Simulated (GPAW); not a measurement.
# NiS: optical spectrum from first principles, part 2 of 2

Aim: the dielectric function of NiS, and the optical constants that follow from it.

GPAW 26.7.0; DFT, PBE, plane-wave PAW (GPAW data sets), scalar-relativistic, RPA, optical limit.

So far. Step 2 (Ground state): There are states at the Fermi level within the smearing, so the occupations stay smeared and the carriers get a Drude term.

## (4) Dielectric function, RPA

Local fields let the induced charge screen the field inside the cell, which as a rule lowers ε, most along directions where the density is uneven.

This step: DFT, PBE, plane-wave PAW (GPAW data sets), scalar-relativistic, RPA, optical limit (GPAW 26.7.0).

File df.py:

```python
from gpaw.response.df import DielectricFunction

df = DielectricFunction('full.gpw', frequencies={'type': 'nonlinear', 'domega0': 0.03, 'omega2': 8},
                        ecut=50,
                        eta=0.1,
                        nbands=50,
                        rate=0.2,
                        txt='df.txt')
for direction in ['x', 'z']:
    df.get_dielectric_function(xc='RPA', direction=direction, filename=f'df_{direction}.csv')
```

On the command line:

```console
> OMP_NUM_THREADS=1 python df.py
```

Numbers of over 12 decimals in the logs are rounded to 6 here.

Output:

```text
Using integrator: PointIntegrator
NonLinearFrequencyDescriptor(from 0.000 to 93.938 eV, 535 points)
Nonperiodic BCs:  [False False False]
Using integrator: PointIntegrator
NonLinearFrequencyDescriptor(from 0.000 to 93.938 eV, 535 points)
Nonperiodic BCs:  [False False False]
Using integrator: PointIntegrator

Calculating chi0 body with:
    Ground state adapter containing:
    Number of spins: 2
    Number of kpoints: 864
    Number of irreducible kpoints: 100
    Number of completely occupied states: 20
    Number of partially occupied states: 24

    Linear response parametrization:
    q_c: [0.0, 0.0, 0.0]
    Number of frequency points: 535
    Planewave cutoff: 50.0
    Number of bands: 50
    Number of planewaves: 37
    Broadening (eta): 0.1

Integrating chi0 body.

Symmetries of q_c:
    Direct symmetries (Uq -> q): 6
    Indirect symmetries (TUq -> q): 6
In total 12 allowed symmetries.

100 groups of equivalent kpoints. 88.425926% reduction.

Integral kind: spectral function

Calculating chi0 optical extensions with:
    Ground state adapter containing:
    Number of spins: 2
    Number of kpoints: 864
    Number of irreducible kpoints: 100
    Number of completely occupied states: 20
    Number of partially occupied states: 24

    Linear response parametrization:
    Number of frequency points: 535
    Planewave cutoff: 50.0
    Number of bands: 50
    Number of planewaves: 37
    Broadening (eta): 0.1
Integrating chi0 head and wings.

Symmetries of q_c:
    Direct symmetries (Uq -> q): 6
    Indirect symmetries (TUq -> q): 6
In total 12 allowed symmetries.

100 groups of equivalent kpoints. 88.425926% reduction.

Integral kind: spectral function wings

Calculating drude chi0 with:
    Number of frequency points:535
    Plasma frequency decay rate: 0.2 eV

    Ground state adapter containing:
    Number of spins: 2
    Number of kpoints: 864
    Number of irreducible kpoints: 100
    Number of completely occupied states: 20
    Number of partially occupied states: 24

Symmetries of q_c:
    Direct symmetries (Uq -> q): 6
    Indirect symmetries (TUq -> q): 6
In total 12 allowed symmetries.

100 groups of equivalent kpoints. 88.425926% reduction.

Integral kind: intraband
Plasma frequency:
[[4.  +0.j 0.  -0.j 0.  -0.j]
 [0.  -0.j 4.  +0.j 0.  -0.j]
 [0.  +0.j 0.  -0.j 5.39+0.j]]
```

Run time: 33 s. Hardware: 1 thread of Arm Neoverse V2, shared host; peak memory 0.27 GiB.

Some rows of df_x.csv (energy; Re and Im without local fields; Re and Im with them):

```text
0.000000, 1008.148130, 0.000000, 1007.494773, 0.000000
0.460735, -84.318308, 208.150466, -85.318085, 208.044216
0.943989, -38.768456, 45.068281, -38.988873, 44.829678
1.451455, -21.329310, 21.216457, -21.430548, 21.070258
1.984998, -9.343294, 11.956161, -9.414095, 11.920607
2.546682, -7.795834, 9.903271, -8.010083, 10.358015
3.138794, -3.223900, 3.517806, -3.774289, 3.656461
3.763875, 1.943619, 2.625251, 1.280677, 2.550641
4.424758, 4.503262, 7.309744, 4.003379, 6.950821
5.124608, 2.816324, 7.022153, 2.320106, 6.628486
5.866977, -0.520245, 6.961737, -0.898596, 6.505261
6.655862, 0.530025, 3.841698, 0.144399, 3.518044
7.495775, 2.195606, 4.841221, 1.702657, 4.300143
8.391833, 1.226874, 6.471951, 0.924996, 5.706033
9.349861, -0.933287, 6.082046, -0.983256, 5.379339
10.376517, -1.151385, 3.375438, -1.337561, 2.743554
11.479449, -2.333502, 4.205624, -1.327141, 3.463891
12.667487, -1.929115, 2.320206, -1.280814, 2.180678
13.950874, -1.424289, 1.519668, -1.004275, 1.409020
```

The Im ε has structure finer than the step of the table below, so its rows give means over 0.5 eV, whole bins alone (the curve runs from 0.619 to 15.0 eV). Peaks (eV: height): E ∥ x 4.52: 7.65, 5.56: 8.11, 8.58: 6.15; E ∥ z 2.55: 10.3, 4.56: 8.75, 4.93: 7.58, 8.21: 6.50.

Sum at mesh points, not converged in k. The Im ε by photon energy; means over each step:

| photon energy (eV) | E ∥ x | E ∥ z |
| --- | --- | --- |
| 1.0 | 44.3 | 42.6 |
| 1.5 | 20.1 | 14.1 |
| 2.0 | 12.1 | 8.86 |
| 2.5 | 9.78 | 9.77 |
| 3.0 | 4.54 | 7.20 |
| 3.5 | 2.58 | 3.14 |
| 4.0 | 3.22 | 3.27 |
| 4.5 | 6.66 | 7.31 |
| 5.0 | 6.43 | 6.44 |
| 5.5 | 7.56 | 4.23 |
| 6.0 | 5.93 | 3.82 |
| 6.5 | 3.96 | 2.94 |
| 7.0 | 3.59 | 3.41 |
| 7.5 | 4.49 | 4.49 |
| 8.0 | 5.31 | 5.86 |
| 8.5 | 5.72 | 5.37 |
| 9.0 | 5.48 | 4.66 |
| 9.5 | 5.20 | 3.96 |
| 10.0 | 3.84 | 3.33 |
| 10.5 | 2.83 | 3.22 |
| 11.0 | 3.07 | 3.00 |
| 11.5 | 3.35 | 2.86 |
| 12.0 | 2.64 | 2.47 |
| 12.5 | 2.20 | 2.30 |
| 13.0 | 1.99 | 2.00 |
| 13.5 | 1.65 | 1.73 |
| 14.0 | 1.43 | 1.56 |
| 14.5 | 1.42 | 1.38 |

Values under 1 per cm are given as 1; sum at mesh points, not converged in k. Table of absorption coefficient by photon energy:

| photon energy (eV) | E ∥ x (1/cm) | E ∥ z (1/cm) |
| --- | --- | --- |
| 1.010 | 6.8e5 | 7.7e5 |
| 1.486 | 7.4e5 | 7.9e5 |
| 1.985 | 7.1e5 | 6.7e5 |
| 2.508 | 8.2e5 | 7.2e5 |
| 3.018 | 7.3e5 | 8.6e5 |
| 3.510 | 4.6e5 | 6.5e5 |
| 3.980 | 3.2e5 | 3.7e5 |
| 4.516 | 7.4e5 | 8.7e5 |
| 4.981 | 7.6e5 | 1.1e6 |
| 5.515 | 1.0e6 | 8.5e5 |
| 6.021 | 1.1e6 | 9.1e5 |
| 6.494 | 9.8e5 | 7.2e5 |
| 6.985 | 7.7e5 | 6.7e5 |
| 7.496 | 9.2e5 | 8.8e5 |
| 8.026 | 1.2e6 | 1.2e6 |
| 8.516 | 1.4e6 | 1.4e6 |
| 9.023 | 1.6e6 | 1.5e6 |
| 9.483 | 1.8e6 | 1.6e6 |
| 10.026 | 1.9e6 | 1.5e6 |
| 10.519 | 1.5e6 | 1.6e6 |
| 11.029 | 1.5e6 | 1.5e6 |
| 11.479 | 1.8e6 | 1.8e6 |
| 12.023 | 1.8e6 | 1.6e6 |
| 12.504 | 1.7e6 | 1.8e6 |
| 13.000 | 1.8e6 | 1.7e6 |
| 13.512 | 1.7e6 | 1.7e6 |
| 14.040 | 1.6e6 | 1.5e6 |
| 14.493 | 1.6e6 | 1.6e6 |

Sum at mesh points, not converged in k. The reflectivity at normal incidence by photon energy; read off at these points:

| photon energy (eV) | E ∥ x (%) | E ∥ z (%) |
| --- | --- | --- |
| 1.00 | 79.8 | 85.5 |
| 1.50 | 76.0 | 84.3 |
| 2.00 | 64.9 | 67.9 |
| 2.50 | 61.2 | 54.7 |
| 2.70 | 66.1 | 56.7 |
| 3.00 | 60.9 | 61.5 |
| 3.50 | 33.2 | 54.3 |
| 4.00 | 14.9 | 15.3 |
| 4.50 | 31.8 | 35.7 |
| 5.00 | 29.5 | 41.8 |
| 5.50 | 34.8 | 33.0 |
| 5.66 | 38.6 | 28.9 |
| 6.00 | 37.0 | 30.1 |
| 6.50 | 30.4 | 19.6 |
| 7.00 | 19.3 | 17.4 |
| 7.50 | 22.5 | 21.7 |
| 8.00 | 28.4 | 28.7 |
| 8.50 | 31.7 | 32.7 |
| 9.00 | 32.9 | 32.5 |
| 9.50 | 38.5 | 36.9 |
| 10.00 | 45.0 | 33.3 |
| 10.50 | 34.5 | 32.4 |
| 11.00 | 28.8 | 29.9 |
| 11.50 | 36.9 | 37.3 |
| 12.00 | 38.2 | 30.9 |
| 12.18 | 40.9 | 34.6 |
| 12.50 | 38.2 | 35.2 |
| 12.67 | 38.2 | 38.3 |
| 13.00 | 39.9 | 32.6 |
| 13.50 | 40.2 | 38.3 |
| 14.00 | 37.9 | 32.6 |
| 14.50 | 34.4 | 36.3 |

The loss function −Im 1/ε at q → 0 has structure finer than the step of the table below, so its rows give means over 0.5 eV, whole bins alone (the curve runs from 0.619 to 15.0 eV). Peaks (eV: height): E ∥ x 3.59: 0.435, 6.93: 0.292, 10.88: 0.338; E ∥ z 3.85: 0.373, 6.33: 0.368.

Sum at mesh points, not converged in k. The loss function −Im 1/ε at q → 0 by energy loss; means over each step:

| energy loss (eV) | E ∥ x | E ∥ z |
| --- | --- | --- |
| 1.0 | 0.0137 | 0.00890 |
| 1.5 | 0.0264 | 0.0179 |
| 2.0 | 0.0508 | 0.0531 |
| 2.5 | 0.0647 | 0.0794 |
| 3.0 | 0.107 | 0.0804 |
| 3.5 | 0.321 | 0.199 |
| 4.0 | 0.192 | 0.264 |
| 4.5 | 0.122 | 0.124 |
| 5.0 | 0.139 | 0.151 |
| 5.5 | 0.129 | 0.227 |
| 6.0 | 0.166 | 0.262 |
| 6.5 | 0.250 | 0.320 |
| 7.0 | 0.255 | 0.230 |
| 7.5 | 0.193 | 0.186 |
| 8.0 | 0.181 | 0.160 |
| 8.5 | 0.172 | 0.185 |
| 9.0 | 0.182 | 0.210 |
| 9.5 | 0.179 | 0.234 |
| 10.0 | 0.203 | 0.279 |
| 10.5 | 0.299 | 0.291 |
| 11.0 | 0.312 | 0.313 |
| 11.5 | 0.258 | 0.301 |
| 12.0 | 0.288 | 0.355 |
| 12.5 | 0.333 | 0.353 |
| 13.0 | 0.354 | 0.408 |
| 13.5 | 0.404 | 0.430 |
| 14.0 | 0.482 | 0.510 |
| 14.5 | 0.526 | 0.535 |

The Im ε, E ∥ x has structure finer than the step of the table below, so its rows give means over 0.25 eV, whole bins alone (the curve runs from 0.619 to 15.0 eV). Peaks (eV: height): without local fields 4.516: 7.98, 5.565: 8.45, 8.578: 6.99, 11.177: 4.74; with local fields 4.516: 7.65, 5.565: 8.11, 8.578: 6.15.

Sum at mesh points, not converged in k. Im ε, E ∥ x against photon energy; means over each step:

| photon energy (eV) | without local fields | with local fields |
| --- | --- | --- |
| 0.75 | 75.0 | 74.6 |
| 1.00 | 42.4 | 42.1 |
| 1.25 | 28.8 | 28.6 |
| 1.50 | 19.7 | 19.6 |
| 1.75 | 14.3 | 14.2 |
| 2.00 | 12.0 | 12.0 |
| 2.25 | 10.6 | 10.7 |
| 2.50 | 10.2 | 10.5 |
| 2.75 | 6.33 | 6.65 |
| 3.00 | 4.27 | 4.45 |
| 3.25 | 3.17 | 3.28 |
| 3.50 | 2.38 | 2.43 |
| 3.75 | 2.62 | 2.56 |
| 4.00 | 3.10 | 2.97 |
| 4.25 | 5.29 | 4.97 |
| 4.50 | 7.56 | 7.24 |
| 4.75 | 6.43 | 6.20 |
| 5.00 | 6.75 | 6.41 |
| 5.25 | 7.56 | 7.16 |
| 5.50 | 8.11 | 7.73 |
| 5.75 | 7.47 | 7.08 |
| 6.00 | 6.31 | 5.89 |
| 6.25 | 5.18 | 4.86 |
| 6.50 | 4.18 | 3.86 |
| 6.75 | 3.92 | 3.59 |
| 7.00 | 3.74 | 3.42 |
| 7.25 | 4.51 | 4.07 |
| 7.50 | 4.89 | 4.35 |
| 7.75 | 6.05 | 5.38 |
| 8.00 | 5.84 | 5.18 |
| 8.25 | 6.06 | 5.34 |
| 8.50 | 6.75 | 5.94 |
| 8.75 | 5.94 | 5.26 |
| 9.00 | 6.38 | 5.60 |
| 9.25 | 6.24 | 5.53 |
| 9.50 | 6.03 | 5.29 |
| 9.75 | 5.31 | 4.66 |
| 10.00 | 4.45 | 3.89 |
| 10.25 | 3.51 | 2.94 |
| 10.50 | 3.58 | 2.83 |
| 10.75 | 3.98 | 2.83 |
| 11.00 | 4.57 | 3.07 |
| 11.25 | 4.68 | 3.44 |
| 11.50 | 4.18 | 3.43 |
| 11.75 | 3.31 | 2.88 |
| 12.00 | 2.98 | 2.67 |
| 12.25 | 2.52 | 2.37 |
| 12.50 | 2.37 | 2.18 |
| 12.75 | 2.27 | 2.13 |
| 13.00 | 2.09 | 2.02 |
| 13.25 | 1.89 | 1.80 |
| 13.50 | 1.75 | 1.63 |
| 13.75 | 1.65 | 1.54 |
| 14.00 | 1.55 | 1.41 |
| 14.25 | 1.61 | 1.41 |
| 14.50 | 1.55 | 1.43 |
| 14.75 | 1.30 | 1.35 |

At chosen wavelengths:

| wavelength (nm) | n x | k x | R (%) x | 1/α x | n z | k z | R (%) z | 1/α z |
| --- | --- | --- | --- | --- | --- | --- | --- | --- |
| 1064 | 2.64 | 6.006 | 78.6 | 14 nm | 2.10 | 6.854 | 85.1 | 12 nm |
| 633 | 1.68 | 3.563 | 66.1 | 14 nm | 1.24 | 3.408 | 70.2 | 15 nm |
| 450 | 1.10 | 2.927 | 66.1 | 12 nm | 1.65 | 2.923 | 57.6 | 12 nm |
| 405 | 0.89 | 2.295 | 59.8 | 14 nm | 1.17 | 2.766 | 62.2 | 12 nm |
| 365 | 0.84 | 1.625 | 44.2 | 18 nm | 0.78 | 2.167 | 60.2 | 13 nm |
| 248 | 2.14 | 1.511 | 29.5 | 13 nm | 1.67 | 2.087 | 41.8 | 9.5 nm |
| 193 | 1.31 | 1.551 | 32.3 | 9.9 nm | 1.37 | 1.063 | 18.8 | 14 nm |

In reflection the computed colour is light grey: x = 0.322, y = 0.325, luminous reflectivity 61 %.

## (5) Summary of results

**Reading.** At this level (PBE, RPA) NiS is a metal. The mesh is too coarse to trust the carriers' weight, the reflectivity or the colour to better than tens of per cent. In reflection the computed colour is light grey: x = 0.322, y = 0.325, luminous reflectivity 61 %. The carriers' damping of 0.2 eV is typed, not computed; it shapes the response at the lowest energies. The magnetic state comes from one start and need not be the lowest. In this version of GPAW the matrix elements of the optical limit are incomplete, which can lower ε − 1 by up to a tenth where first-row anions or d states rule, and shift it by more in d metals. GPAW's carrier term has the form −ωp²/(ω + i·rate)², which damps like twice the rate and fails at low energy, so the curves leave the lowest energies out. The sum runs over mesh points 0.19 Å⁻¹ apart with no interpolation, so peaks are partly noise of the mesh, and the Drude plasma energy, a sum over the Fermi surface, isn't converged.

[Machine, clock and banner lines and Python warnings are left out of the logs.]

[Logs are printed without paths, hosts, clocks, repeated set-up lines and the standing remarks that a program may print on its own settings, such as how far it seeks lower states.]

[Hosts, paths, dates, database ids (printed as entryN), source tags and the programs' standing remarks are cut or masked in the printed files.]
